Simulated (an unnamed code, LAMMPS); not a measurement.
**Liquid 46P2O5-23Na2O-23ZnO-8NiO (mol %) at 1800 K (59 atoms): cost and accuracy of settings**

One fixed geometry of liquid 46P2O5-23Na2O-23ZnO-8NiO (mol %) at 1800 K (59 atoms) is solved on a ladder of settings. A setting counts as converged where the r.m.s. difference of forces stays under 1 % of the r.m.s. force.

Method: Kohn-Sham DFT, PBE, PAW (set soft_2), plane waves, in the unnamed code.

Most raw output is cut from this account.

## (1) Starting point

The cell holds 59 atoms: 12 P, 6 Na, 3 Zn, 1 Ni and 37 O. Cell: a = 9.278 Å, b = 9.278 Å, c = 9.278 Å, α = 90.0°, β = 90.0°, γ = 90.0°. 59 atoms (12 P, 6 Na, 3 Zn, 1 Ni, 37 O) placed at random at 2.82 g/cm³, melted at 4000 K for 10 ps at fixed volume with the Morse and Coulomb pair potential with partial charges (Pedone, Malavasi, Menziani, Cormack and Segre, J. Phys. Chem. B 110, 11780 (2006)). Snapshot at the end of a hold of 10 ps at 1800 K and fixed volume.

Before any run, some limits are plain. The network of bonds at the start is that of the classical potential that made the cell, and needn't be the one that DFT or experiment would give. Without a Hubbard term or exact exchange, open shells on Ni are likely too delocalised.

## (2) The classical run that made the cell

A classical potential supplies the starting structure, since it reaches far longer times than DFT.

This step: classical MD, Morse and Coulomb pair potential with partial charges (Pedone, Malavasi, Menziani, Cormack and Segre, J. Phys. Chem. B 110, 11780 (2006)) (LAMMPS 22 Jul 2025 - Update 4).

in.lmp reads:

```
# melt-quench of P12Na6Zn3Ni1O37
units metal
atom_style charge
boundary p p p
region box block 0 9.2782 0 9.2782 0 9.2782
create_box 5 box
mass 1 30.9738   # P
mass 2 22.9898   # Na
mass 3 65.3800   # Zn
mass 4 58.6934   # Ni
mass 5 15.9990   # O
create_atoms 1 random 12 148231 NULL overlap 1.5 maxtry 2000
create_atoms 2 random 6 148238 NULL overlap 1.5 maxtry 2000
create_atoms 3 random 3 148245 NULL overlap 1.5 maxtry 2000
create_atoms 4 random 1 148252 NULL overlap 1.5 maxtry 2000
create_atoms 5 random 37 148259 NULL overlap 1.5 maxtry 2000
pair_style hybrid/overlay pedone 5.5 coul/long 8.0
pair_coeff * * coul/long
pair_coeff 1 5 pedone 0.831326 2.585833 1.800790 1   # P-O
pair_coeff 2 5 pedone 0.023363 1.763867 3.006315 5   # Na-O
pair_coeff 3 5 pedone 0.001221 3.150679 2.851850 1   # Zn-O
pair_coeff 4 5 pedone 0.029356 2.679137 2.500754 3   # Ni-O
pair_coeff 5 5 pedone 0.042395 1.379316 3.618701 22   # O-O
set type 1 charge 3
set type 2 charge 0.6
set type 3 charge 1.2
set type 4 charge 1.2
set type 5 charge -1.2
kspace_style pppm 1.0e-4
neigh_modify delay 0 every 1 check yes
thermo_style custom step time temp pe press density
thermo_modify norm yes
timestep 0.002
thermo 100
# [... 18 lines left out ...]
compute msd all msd com yes
thermo 1250
fix md all nvt temp 1800 1800 0.2
run 5000 post no
print "== T1800: mean square displacement over the hold $(c_msd[4]:%.2f) A^2"
unfix md
uncompute msd
write_dump all custom T1800.dump id type xs ys zs modify sort id
```

The run is started by

```
$ lmp -in in.lmp -log none -nocite
```

## (3) Plane-wave single point

This run is the reference for what follows, at a cutoff of 420 eV.

input.yaml reads:

```yaml
crystal:
  lattice:
    - [9.2782, 0.0, 0.0]
    - [0.0, 9.2782, 0.0]
    - [0.0, 0.0, 9.2782]
  atoms:
    - { symbol: P, position: [0.59574, 0.69845, 0.48658] }
    - { symbol: P, position: [0.0984, 0.24053, 0.97421] }
    - { symbol: P, position: [0.3966, 0.33825, 0.58757] }
    - { symbol: P, position: [0.76168, 0.15108, 0.51383] }
    - { symbol: P, position: [0.79688, 0.68493, 0.98351] }
    - { symbol: P, position: [0.46251, 0.74575, 0.19092] }
    - { symbol: P, position: [0.5656, 0.03998, 0.0942] }
    - { symbol: P, position: [0.09533, 0.78639, 0.13933] }
[... 47 atom lines left out ...]
    - { symbol: O, position: [0.50884, 0.67608, 0.6046] }
    - { symbol: O, position: [0.74298, 0.78044, 0.87128] }
    - { symbol: O, position: [0.18405, 0.82292, 0.00693] }
    - { symbol: O, position: [0.46191, 0.15019, 0.16853] }
magnetization:
  spin_polarized: true
kpoints:
  mp_grid: { grid: [2, 2, 2] }
hamiltonian:
  xc: pbe
scf:
  occupations: { method: fermi_dirac, width: 0.025 }
output:
  forces: true
  stress: true
  populations: true
  dos:
    method: { smearing: { sigma: 0.15 } }
    de: 0.1
    projected: { site_lists: { Na: [Na], Ni: [Ni], O: [O], P: [P], Zn: [Zn] } }
  eigenvalues: true
  write_density: true
  write_potential: true
  volumetric_format: npy
  elf: true
```

The run is started by

```
$ dft run input.yaml --threads 4 --pin off --max-ram 8192MiB --backend cpu --events-out ev --progress --plain --runs-dir out
```

Elapsed: 4 min, on 4 threads of Arm Neoverse V2, shared host; peak memory 5.1 GiB.

The run gave:

```yaml
free_energy: -54785.0986 eV
free_energy_per_atom: -928.5610 eV/atom
scf_cycles: 23
pressure: 3.167 GPa
r_m_s_force_component: 2.535 eV/Å
longest_force: 10.97 eV/Å
fermi_energy: 4.82 eV
levels_partly_filled_by_over_2_per_cent: 24
total_moment: -2 μB
absolute_moment: 2.094 μB
spilling_of_the_projection: 0.01363
```

The r.m.s. force component of 2.5 eV/Å and the pressure of 3.2 GPa set the scale for the differences below.

## (4) Cutoff 600 eV

The basis is enlarged, to see how much basis error the reference still holds. It goes from 420 to 600 eV.

input.yaml, the sections that differ from step 3:

```yaml
output:
  forces: true
  stress: true
  populations: intrinsic
  dos:
    method: { smearing: { sigma: 0.1 } }
    de: 0.1
    projected: { site_lists: { Na: [Na], Ni: [Ni], O: [O], P: [P], Zn: [Zn] } }
  eigenvalues: true
basis:
  ecutwfc: "600 eV"
# crystal, magnetization, kpoints, hamiltonian, scf: as in step 3
```

The job ended after 6.9 min (4 threads; peak memory 5.8 GiB).

The program notes that it cut back its work space to fit the memory limit.

Forces differ from the reference by 1.2 meV/Å r.m.s., 0.046 % of their size, well within a tolerance of 1 %; the energy by -4.3 meV/atom. It took 6.9 min and 22 cycles; the reference's time can't be set against it, since the two runs asked for unlike analyses.

## (5) Dispersion D3(BJ)+ATM

Semilocal functionals miss long-range dispersion, so a term for it is added. Such a term doesn't depend on the density, so the levels stay.

This step: Kohn-Sham DFT, PBE+D3(BJ) with three-body term, PAW (set soft_2), plane waves (unnamed code).

input.yaml, the sections that differ from step 4:

```yaml
hamiltonian:
  xc: pbe
  dispersion: d3bjatm
output:
  forces: true
  stress: true
  populations: true
  dos:
    method: { smearing: { sigma: 0.15 } }
    de: 0.1
    projected: { site_lists: { Na: [Na], Ni: [Ni], O: [O], P: [P], Zn: [Zn] } }
  eigenvalues: true
# crystal, magnetization, kpoints, scf: as in step 4
# basis: removed
```

The job ended after 4 min (4 threads; peak memory 5.1 GiB).

Forces differ from the reference by 12 meV/Å r.m.s., 0.47 % of their size; the pressure by -1.6 GPa.

## (6) Cutoff 200 eV

A lower cutoff means fewer plane waves; the question is what that does to the forces. It goes from 420 to 200 eV.

This step: Kohn-Sham DFT, PBE, PAW (set soft_2), plane waves (unnamed code).

input.yaml: that of step 5 with these lines changed.

```diff
@@ -13,3 +13,2 @@
   xc: pbe
-  dispersion: d3bjatm
 scf:
@@ -21,3 +20,3 @@
   dos:
-    method: { smearing: { sigma: 0.15 } }
+    method: { smearing: { sigma: 0.1 } }
     de: 0.1
@@ -25 +24,3 @@
   eigenvalues: true
+basis:
+  ecutwfc: "200 eV"
```

The job ended after 2.2 min (4 threads; peak memory 2.1 GiB).

The program notes that the cutoff lies under the one recommended for these potentials.

Forces differ from the reference by 681 meV/Å r.m.s., 27 % of their size, far over a tolerance of 1 %; the energy by +5275 meV/atom and the pressure by -0.088 GPa. The setting is coarser than the default on purpose.

## (7) Γ point alone

Γ alone is the cheapest sampling; it is sound only if the cell is large enough.

input.yaml: that of step 6 with these lines changed.

```diff
@@ -10,3 +10,3 @@
 kpoints:
-  mp_grid: { grid: [2, 2, 2] }
+  mp_grid: { grid: [1, 1, 1] }
 hamiltonian:
@@ -24,3 +24 @@
   eigenvalues: true
-basis:
-  ecutwfc: "200 eV"
```

Run time: 29 s. Hardware: 4 threads; peak memory 1.5 GiB.

The program notes that the stability of the SCF solution was not settled.

Forces differ from the reference by 21 meV/Å r.m.s., 0.84 % of their size, within a tolerance of 1 %; the energy by +4.2 meV/atom and the pressure by -0.035 GPa. The setting is coarser than the default on purpose.

## (8) Cost against change

Each row is set against the plane-wave reference (Kohn-Sham DFT, PBE, PAW (set soft_2), plane waves; r.m.s. force component 2.53 eV/Å). Energies are set beside the reference only for runs with its functional, potentials and electron count. The program adds a Pulay correction for the finite basis to its stress, so pressure follows the cutoff otherwise than in a code without one. Times are for 4 threads of Arm Neoverse V2, shared host. The reference's time includes ELF and grids, which some other runs skip.

| run | Δ force, r.m.s. (meV/Å) | share of r.m.s. force (%) | Δ energy (meV/atom) | Δ pressure (GPa) | cycles | time | host memory (GiB) | moment (μB) |
| --- | --- | --- | --- | --- | --- | --- | --- | --- |
| reference | - | - | - | - | 23 | 4 min | 5.1 | -2.0 |
| cutoff 600 eV | 1.18 | 0.0464 | -4.31 | 0.0108 | 22 | 6.9 min | 5.8 | -2.0 |
| dispersion D3(BJ)+ATM | 12.0 | 0.474 | - | -1.63 | 23 | 4 min | 5.1 | -2.0 |
| cutoff 200 eV | 681 | 26.9 | 5275 | -0.0883 | 34 | 2.2 min | 2.1 | -2.0 |
| Γ point alone | 21.3 | 0.840 | 4.21 | -0.0346 | 24 | 29 s | 1.5 | -2.0 |

## (9) What the reference run shows

The comparisons rest on this run, so its electronic structure is set out here.

Length of the force by element:

| element | coordination | atoms | mean length of the force (eV/Å) | spread | least | most |
| --- | --- | --- | --- | --- | --- | --- |
| Na | all | 6 | 1.58 | 0.668 | 0.669 | 2.49 |
| Ni | all | 1 | 1.08 | 0 | 1.08 | 1.08 |
| O | all | 37 | 3.08 | 2.01 | 0.329 | 8.55 |
| P | all | 12 | 6.77 | 2.24 | 3.31 | 11.0 |
| Zn | all | 3 | 1.66 | 0.229 | 1.36 | 1.91 |

Löwdin charges by element (they lack the spilled electrons, 0.090 e an atom on average):

| element | coordination | atoms | mean charge (e) | spread | least | most |
| --- | --- | --- | --- | --- | --- | --- |
| Na | all | 6 | 0.779 | 0.0104 | 0.766 | 0.794 |
| Ni | all | 1 | 1.12 | 0 | 1.12 | 1.12 |
| O | all | 37 | -0.841 | 0.081 | -0.970 | -0.687 |
| P | all | 12 | 2.18 | 0.0277 | 2.13 | 2.22 |
| Zn | all | 3 | 1.48 | 0.0181 | 1.46 | 1.50 |

Magnetic moments by element:

| element | coordination | atoms | mean moment (μB) | spread | least | most |
| --- | --- | --- | --- | --- | --- | --- |
| Na | all | 6 | 0 | 1.0e-4 | -1.0e-4 | 1.0e-4 |
| Ni | all | 1 | -1.38 | 0 | -1.38 | -1.38 |
| O | all | 37 | -0.0099 | 0.0207 | -0.0893 | 0 |
| P | all | 12 | -1.0e-4 | 5.0e-4 | -0.0012 | 6.0e-4 |
| Zn | all | 3 | -1.0e-4 | 3.0e-4 | -6.0e-4 | 2.0e-4 |

Density of states as counts of states in windows of 1 eV (from the Fermi level), total and the larger projections:

| from (eV) | to (eV) | total up | total down | O p | Zn d | P p | O s |
| --- | --- | --- | --- | --- | --- | --- | --- |
| -14 | -13 | 2.1 | 2.1 | 2.5 | 0.0 | 0.6 | 0.5 |
| -13 | -12 | 1.7 | 1.7 | 2.2 | 0.0 | 0.6 | 0.3 |
| -12 | -11 | 2.5 | 2.5 | 3.2 | 0.0 | 1.0 | 0.3 |
| -11 | -10 | 3.2 | 3.2 | 4.3 | 0.1 | 1.3 | 0.4 |
| -10 | -9 | 1.2 | 1.3 | 1.6 | 0.3 | 0.2 | 0.2 |
| -9 | -8 | 7.3 | 7.3 | 9.0 | 2.0 | 1.4 | 1.2 |
| -8 | -7 | 15.4 | 15.5 | 14.4 | 11.7 | 1.8 | 1.7 |
| -7 | -6 | 17.3 | 17.4 | 17.8 | 12.2 | 1.6 | 1.8 |
| -6 | -5 | 14.7 | 14.7 | 22.5 | 2.4 | 1.7 | 1.5 |
| -5 | -4 | 13.5 | 13.6 | 23.2 | 0.5 | 1.2 | 0.8 |
| -4 | -3 | 16.8 | 17.0 | 30.2 | 0.4 | 1.0 | 0.5 |
| -3 | -2 | 15.2 | 15.9 | 27.5 | 0.2 | 0.5 | 0.4 |
| -2 | -1 | 9.4 | 11.9 | 16.6 | 0.1 | 0.3 | 0.1 |
| -1 | 0 | 6.8 | 5.0 | 9.2 | 0.0 | 0.2 | 0.1 |
| 0 | 1 | 2.1 | 0.1 | 0.7 | 0.0 | 0.0 | 0.1 |
| 1 | 2 | 1.4 | 1.5 | 0.5 | 0.0 | 0.1 | 0.3 |
| 2 | 3 | 2.4 | 2.5 | 0.7 | 0.0 | 0.2 | 0.5 |
| 3 | 4 | 3.3 | 3.5 | 1.0 | 0.0 | 0.8 | 0.7 |
| 4 | 5 | 5.9 | 5.8 | 1.5 | 0.0 | 2.5 | 1.1 |

Between -26 and -14 eV lie 112 more states.

The stored curve holds about 368 of the 390 electrons; the rest, give or take the few that broadening carries across the Fermi level, lie in deeper levels below its range.

The levels nearest the highest filled one (over half full), pooled over k-points and spins:

| level less the highest filled one (eV) | occupation |
| --- | --- |
| -0.0157 | 0.947 |
| -0.0129 | 0.942 |
| -0.0088 | 0.932 |
| -0.0085 | 0.931 |
| -0.0016 | 0.911 |
| 0 | 0.906 |
| 0.103 | 0.134 |
| 0.105 | 0.124 |
| 0.107 | 0.118 |
| 0.109 | 0.11 |
| 0.114 | 0.092 |
| 0.116 | 0.085 |

Spin density in the ac plane at fractional y = 0.665, with atoms of P and Na and O within 0.2 Å of it.

Ten even steps from '0' (-0.19 e/Å³) to '9' (0.00 e/Å³), each cell a mean:
```
99999999999999999999999999
99999999999999999999999999
99999999999999999999999999
99999999999999999999999999
99999999999999999999999999
99999999999999999999999999
99999999999999999999999999
99999999999999999999999999
99999999999999999999999999
99999999999999999999999999
99999999999999999999999999
99999999999999999999999999
99999999999999999999999999
99999999999999999999999999
99999999999999999999999999
99999999999999999999999999
99999999999999999999999999
99999999999999999999999999
99999999999999999999999999
99999999999999999856999999
99999999999999999702999999
99999999999999999867999999
99999999999999999999999999
99999999999999999999999999
```
Columns run along a (9.3 Å), rows up along c (9.3 Å). Atoms in or near the plane, at fractional coordinates: P at (0.80, 0.98), Na at (0.53, 0.84), O at (0.14, 0.50), O at (0.53, 0.33), O at (0.44, 0.05), O at (0.20, 0.81), O at (0.51, 0.60).

Electrostatic potential energy in the ac plane at fractional y = 0.665, with atoms of P and Na and O within 0.2 Å of it. With pseudopotentials it is smooth inside the atoms' cores, unlike the true potential.

Ten even steps from '_' (-47 eV) to '@' (11 eV), each cell a mean:
```
@@@@@@@@@@@@@@@@@@@@@@%%%%@@@@@@@@%%**..____..**%%%%
@@@@@@@@@@@@@@@@@@@@@@@@%%%%%%%%@@%%##==....==##@@@@
@@@@@@@@%%##%%@@@@@@@@%%**--::**%%@@%%%%####%%%%@@@@
@@@@@@##--..==%%@@@@@@%%==____::%%@@@@@@@@@@@@@@@@@@
@@@@@@**..__::##@@@@@@%%++..__==%%@@@@@@@@@@@@@@@@@@
@@@@@@%%==::++%%@@@@@@@@%%##**%%@@@@@@@@@@@@@@@@@@@@
@@@@@@@@%%%%%%@@@@@@@@@@@@@@@@@@@@@@@@@@@@@@@@@@@@@@
@@@@@@@@@@@@@@@@@@@@@@@@%%**##@@@@@@@@@@@@@@@@@@@@@@
@@@@@@@@@@@@@@@@@@@@@@%%--..--%%@@@@@@@@@@@@@@@@@@@@
@@@@@@%%%%@@@@@@@@@@@@##::__..**%%%%@@@@@@@@@@@@@@@@
@@@@##----##@@@@@@@@@@@@++--::--==**%%@@@@@@@@@@@@@@
@@@@==____++@@@@@@@@@@@@%%**..____--##%%@@@@@@@@@@@@
@@%%++..::**@@@@@@@@@@@@%%**..____--##%%@@@@@@@@@@@@
@@%%##****%%@@@@@@@@@@@@%%##==::--**%%@@@@@@@@@@@@@@
%%##****##%%@@@@@@@@@@@@%%++==**##%%@@@@@@@@@@@@@@@@
%%##****##%%@@@@@@@@@@@@++....==%%@@@@@@@@@@@@@@@@@@
%%%%##**%%@@@@@@@@@@@@%%++....++@@@@@@@@@@@@@@@@@@@@
@@##--::**@@@@@@@@@@%%##**++++%%@@@@@@@@@@@@@@@@@@@@
@@++..__==@@@@@@@@@@##++++**%%@@@@@@@@@@@@@@@@@@@@@@
@@##--::**@@@@@@@@@@##++==**%%@@@@%%====%%@@@@@@@@@@
@@%%####%%@@@@@@@@@@%%****##%%@@@@**::::**@@@@@@@@@@
@@%%%%%%%%@@@@@@@@@@++::--##@@@@@@%%====##%%%%@@%%%%
%%@@%%%%@@@@@@@@@@%%--__..**@@@@@@@@%%**----**##++++
%%@@@@@@@@@@@@@@@@@@++::--%%@@@@@@@@##::____::++++++
```
Columns run along a (9.3 Å; values clipped at the 3rd and 97th percentile), rows up along c (9.3 Å). Atoms in or near the plane, at fractional coordinates: P at (0.80, 0.98), Na at (0.53, 0.84), O at (0.14, 0.50), O at (0.53, 0.33), O at (0.44, 0.05), O at (0.20, 0.81), O at (0.51, 0.60).

Mean Löwdin charges: Na +0.78, Ni +1.12, O -0.84, P +2.18, Zn +1.48 e (they miss 1.4 % of the electrons, so they add up to more than the cell's charge). The cell holds a total moment of -2.00 μB.

## (10) Structure statistics

Bonds and neighbours are counted at the geometry of the runs.

Density 2.82 g/cm³, 13.54 Å³ an atom.

Pair distribution functions g(r), in bins of 0.2 Å:

| r (Å) | total | O-O | O-P | O-Na | O-Zn | O-Ni | P-P |
| --- | --- | --- | --- | --- | --- | --- | --- |
| 1.30 | 0.10 | 0.00 | 0.38 | 0.00 | 0.00 | 0.00 | 0.00 |
| 1.50 | 2.83 | 0.00 | 11.05 | 0.00 | 0.00 | 0.00 | 0.00 |
| 1.70 | 0.74 | 0.00 | 2.92 | 0.00 | 0.00 | 0.00 | 0.00 |
| 1.90 | 0.15 | 0.00 | 0.00 | 0.00 | 1.50 | 2.32 | 0.00 |
| 2.10 | 0.58 | 0.00 | 0.15 | 1.64 | 3.96 | 2.00 | 0.00 |
| 2.30 | 0.72 | 1.28 | 0.00 | 0.56 | 1.03 | 3.47 | 0.00 |
| 2.50 | 1.67 | 3.33 | 0.12 | 1.60 | 1.93 | 0.00 | 0.00 |
| 2.70 | 0.76 | 1.42 | 0.00 | 0.80 | 0.00 | 1.20 | 0.00 |
| 2.90 | 0.64 | 0.86 | 0.33 | 1.02 | 0.00 | 0.00 | 1.55 |
| 3.10 | 1.00 | 0.95 | 0.53 | 1.91 | 0.00 | 0.00 | 3.24 |
| 3.30 | 0.80 | 0.90 | 0.45 | 0.39 | 0.81 | 1.56 | 0.41 |
| 3.50 | 1.08 | 0.83 | 1.16 | 0.94 | 0.47 | 0.69 | 0.37 |
| 3.70 | 1.11 | 0.58 | 1.56 | 1.34 | 2.08 | 0.00 | 0.65 |
| 3.90 | 1.12 | 0.82 | 1.84 | 0.75 | 1.12 | 0.57 | 0.86 |
| 4.10 | 1.07 | 0.72 | 1.66 | 1.01 | 0.68 | 2.02 | 1.32 |
| 4.30 | 1.08 | 0.98 | 1.08 | 1.01 | 2.00 | 1.43 | 0.95 |
| 4.50 | 0.92 | 0.87 | 0.71 | 1.21 | 1.56 | 1.75 | 0.88 |

Local excerpt of 8 atoms (numbers count through the whole input) about Ni22, the only Ni atom; x, y, z are measured from there.

| atom | x | y | z | distance (Å) | Löwdin charge (e) | moment (μB) | Fx | Fy | Fz (eV/Å) |
| --- | --- | --- | --- | --- | --- | --- | --- | --- | --- |
| Ni22 | 0.00 | 0.00 | 0.00 | 0.00 | 1.12 | -1.38 | -0.64 | -0.18 | -0.86 |
| O54 | -0.26 | -0.19 | 1.91 | 1.94 | -0.89 | -0.03 | 3.48 | -1.61 | -0.52 |
| O47 | -1.78 | -0.65 | -0.82 | 2.07 | -0.89 | -0.03 | 0.21 | -0.22 | -0.14 |
| O51 | 1.89 | 0.88 | -0.81 | 2.23 | -0.87 | -0.01 | -0.07 | 1.68 | 1.18 |
| O53 | 1.19 | -1.91 | -0.04 | 2.24 | -0.84 | -0.01 | 0.77 | -1.14 | 0.14 |
| O44 | 0.41 | 0.38 | -2.61 | 2.67 | -0.88 | -0.01 | -4.60 | -0.59 | -1.49 |
| P2 | 1.66 | 1.06 | -2.33 | 3.05 | 2.16 | 0.00 | 5.63 | -1.62 | 0.20 |
| P4 | -1.47 | 0.23 | 2.68 | 3.06 | 2.16 | 0.00 | -5.92 | 0.06 | -1.42 |

## (11) Results

```yaml
free_energy_per_atom: -928.5610 eV/atom
pressure: 3.167 GPa
r_m_s_force_component: 2.535 eV/Å
wall_time_of_the_5_dft_runs: 18 min
```

In words: Tightening the reference moves its forces by 0.046 % with a cutoff of 600 eV, within the tolerance. No finished run tests a denser k-mesh on its own, so convergence there is open, and in a cell without a clear gap sampling can be the largest error. Of the other numerical variants, Γ point alone (0.84 %) stays within 1 % of the reference; cutoff 200 eV (27 %) lies over 1 %. The change to dispersion D3(BJ)+ATM moves the forces by 12 meV/Å r.m.s. (0.47 %).

24 levels are partly filled, by over 2 % (on the run's k-points): no clear gap opens at this level. The cell holds a total moment of -2.00 μB.

**Limits.** The force components of 2.5 eV/Å r.m.s. come partly from thermal motion and partly from the difference between the classical potential and DFT. The run was spin polarised, started with a moment on one atom, ending at -2.0 μB in the cell; that starting order needn't be the real material's, and it bears on forces, charges and levels. The pressure of 3.2 GPa is that of one thermal frame, in which the classical model's bond lengths enter as well as the volume, without the kinetic term.

[Logs are printed without paths, hosts, clocks, repeated set-up lines and the standing remarks that a program may print on its own settings, such as how far it seeks lower states.]

[Hosts, paths, dates, database ids (printed as entryN), source tags and the programs' standing remarks are cut or masked in the printed files.]
